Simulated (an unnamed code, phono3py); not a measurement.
Entries from a set of simulations; values are calculated unless marked as measured.

**PbSe (Clausthalite, Fm-3m): thermal conductivity with phono3py**

Symmetry: Fm-3m, No. 225, cubic system. Conventional cell: a = 6.178 Å, b = 6.178 Å, c = 6.178 Å, α = 90.00°, β = 90.00°, γ = 90.00°. Pb has 6 Se at 3.09 Å nearest. Se has 6 Pb at 3.09 Å nearest. Farther neighbours and most contacts between anions are not listed.

```xyz
2
Lattice="0.0000 3.0890 3.0890 3.0890 0.0000 3.0890 3.0890 3.0890 0.0000" Properties=species:S:1:pos:R:3 pbc="T T T"
Pb    0.0000    0.0000    0.0000
Se    3.0890    3.0890    3.0890
```

```yaml
method: DFT r2SCAN, scalar-relativistic, plane waves, PAW; phono3py on the unnamed code's force constants (and 1 further level or step)
program: the unnamed code and phono3py 4.10.0
settings_of_one_run: third order supercell 3×3×3, 6×6×6 supercell, pair cutoff 4.519 Å, dipole term on, q-mesh of the transport sums 17×17×17, isotopes natural, solver RTA, delta function tetrahedron
notes: The last step of the mesh series (21 to 25) moves κ at 300 K by +0.5 %, while the coarsest mesh gives 11 % of the densest value. A measured thermal conductivity near room temperature is 2 W/m/K (arXiv:1611.05714); the calculated 1.13 W/m/K differs by -44 %. Missing scattering can’t explain a value that is too low; the supercell, the cutoff, the meshes, the functional and the use of 0 K frequencies can.
kappa_at_300_k_rta_natural_isotopes_mesh_17x17x17: 0.942 W/m/K
kappa_at_300_k_rta_pure_mesh_17x17x17: 0.945 W/m/K
kappa_at_300_k_lbte_mesh_17x17x17: 1.13 W/m/K
kappa_at_300_k_with_coherences_mesh_17x17x17: 1.09 W/m/K
kappa_at_300_k_no_dipole_term_mesh_17x17x17: 1.02 W/m/K
```

On these constants κ of PbSe (Clausthalite) at 300 K is 0.942 W/(m K) in the base run, by relaxation time; smearing and coherences move that between 0.909 and 1.09. The full solution gives 1.13 W/(m K) (phono3py, mesh 17×17×17). On the same constants and mesh the unnamed code's figure, which includes its coherence part, and phono3py's, which doesn't, differ by up to 33 %; with phono3py's own coherence part added, which is defined differently, the largest difference is 2.8 %.

Wall times in the study that this comes from, which may hold more runs than are used here (r2SCAN, PbSe, 2 atoms in the unit cell, third-order supercell 3×3×3), on shared hosts:

| program | run | k-mesh | cutoff | q-mesh | supercell | dense mesh | hardware | runs | wall time |
| --- | --- | --- | --- | --- | --- | --- | --- | --- | --- |
| unnamed code | finite-displacement phonons and thermal conductivity | 6×6×6 | 500 eV | 6×6×6 | – | 17×17×17 | 1 × NVIDIA GB200 with 18 threads of Arm Neoverse V2 | 1 | 2.7 min |
| phono3py | three-phonon scattering from given force constants | – | – | – | 6×6×6 | 17×17×17 | 8 threads of Arm Neoverse N1 | 9 | 25 s to 3.3 min each |
| phono3py | three-phonon scattering from given force constants (altered settings) | – | – | – | 6×6×6 | 3×3×3 | 8 threads of Arm Neoverse N1 | 1 | 5.9 s |
| phono3py | three-phonon scattering from given force constants (altered settings) | – | – | – | 6×6×6 | 7×7×7 | 8 threads of Arm Neoverse N1 | 1 | 6.1 s |
| phono3py | three-phonon scattering from given force constants (altered settings) | – | – | – | 6×6×6 | 9×9×9 | 8 threads of Arm Neoverse N1 | 1 | 6.4 s |
| phono3py | three-phonon scattering from given force constants | – | – | – | 6×6×6 | 13×13×13 | 8 threads of Arm Neoverse N1 | 1 | 12 s |
| phono3py | three-phonon scattering from given force constants | – | – | – | 6×6×6 | 15×15×15 | 8 threads of Arm Neoverse N1 | 1 | 18 s |
| phono3py | three-phonon scattering from given force constants | – | – | – | 6×6×6 | 21×21×21 | 8 threads of Arm Neoverse N1 | 2 | 5.9 to 90 s each |
| phono3py | three-phonon scattering from given force constants | – | – | – | 6×6×6 | 25×25×25 | 8 threads of Arm Neoverse N1 | 1 | 4 min |
| phono3py | three-phonon scattering from given force constants (altered settings) | – | – | – | 6×6×6 | 17×17×17 | 8 threads of Arm Neoverse N1 | 2 | 25 s each |

Each time is that of one step. Some steps read the files of earlier runs, which need not all be listed here.

[Logs are printed without paths, hosts, clocks, repeated set-up lines and the standing remarks that a program may print on its own settings, such as how far it seeks lower states.]

[Hosts, paths, dates, database ids (printed as entryN), source tags and the programs' standing remarks are cut or masked in the printed files.]

[A step with changed settings may run another functional than the one named; its input shows which.]

[Pressures of single members of a volume series are the stress at the run's cutoff; with an incomplete basis they can lie off −dE/dV of the same runs, and they are not shown converged.]
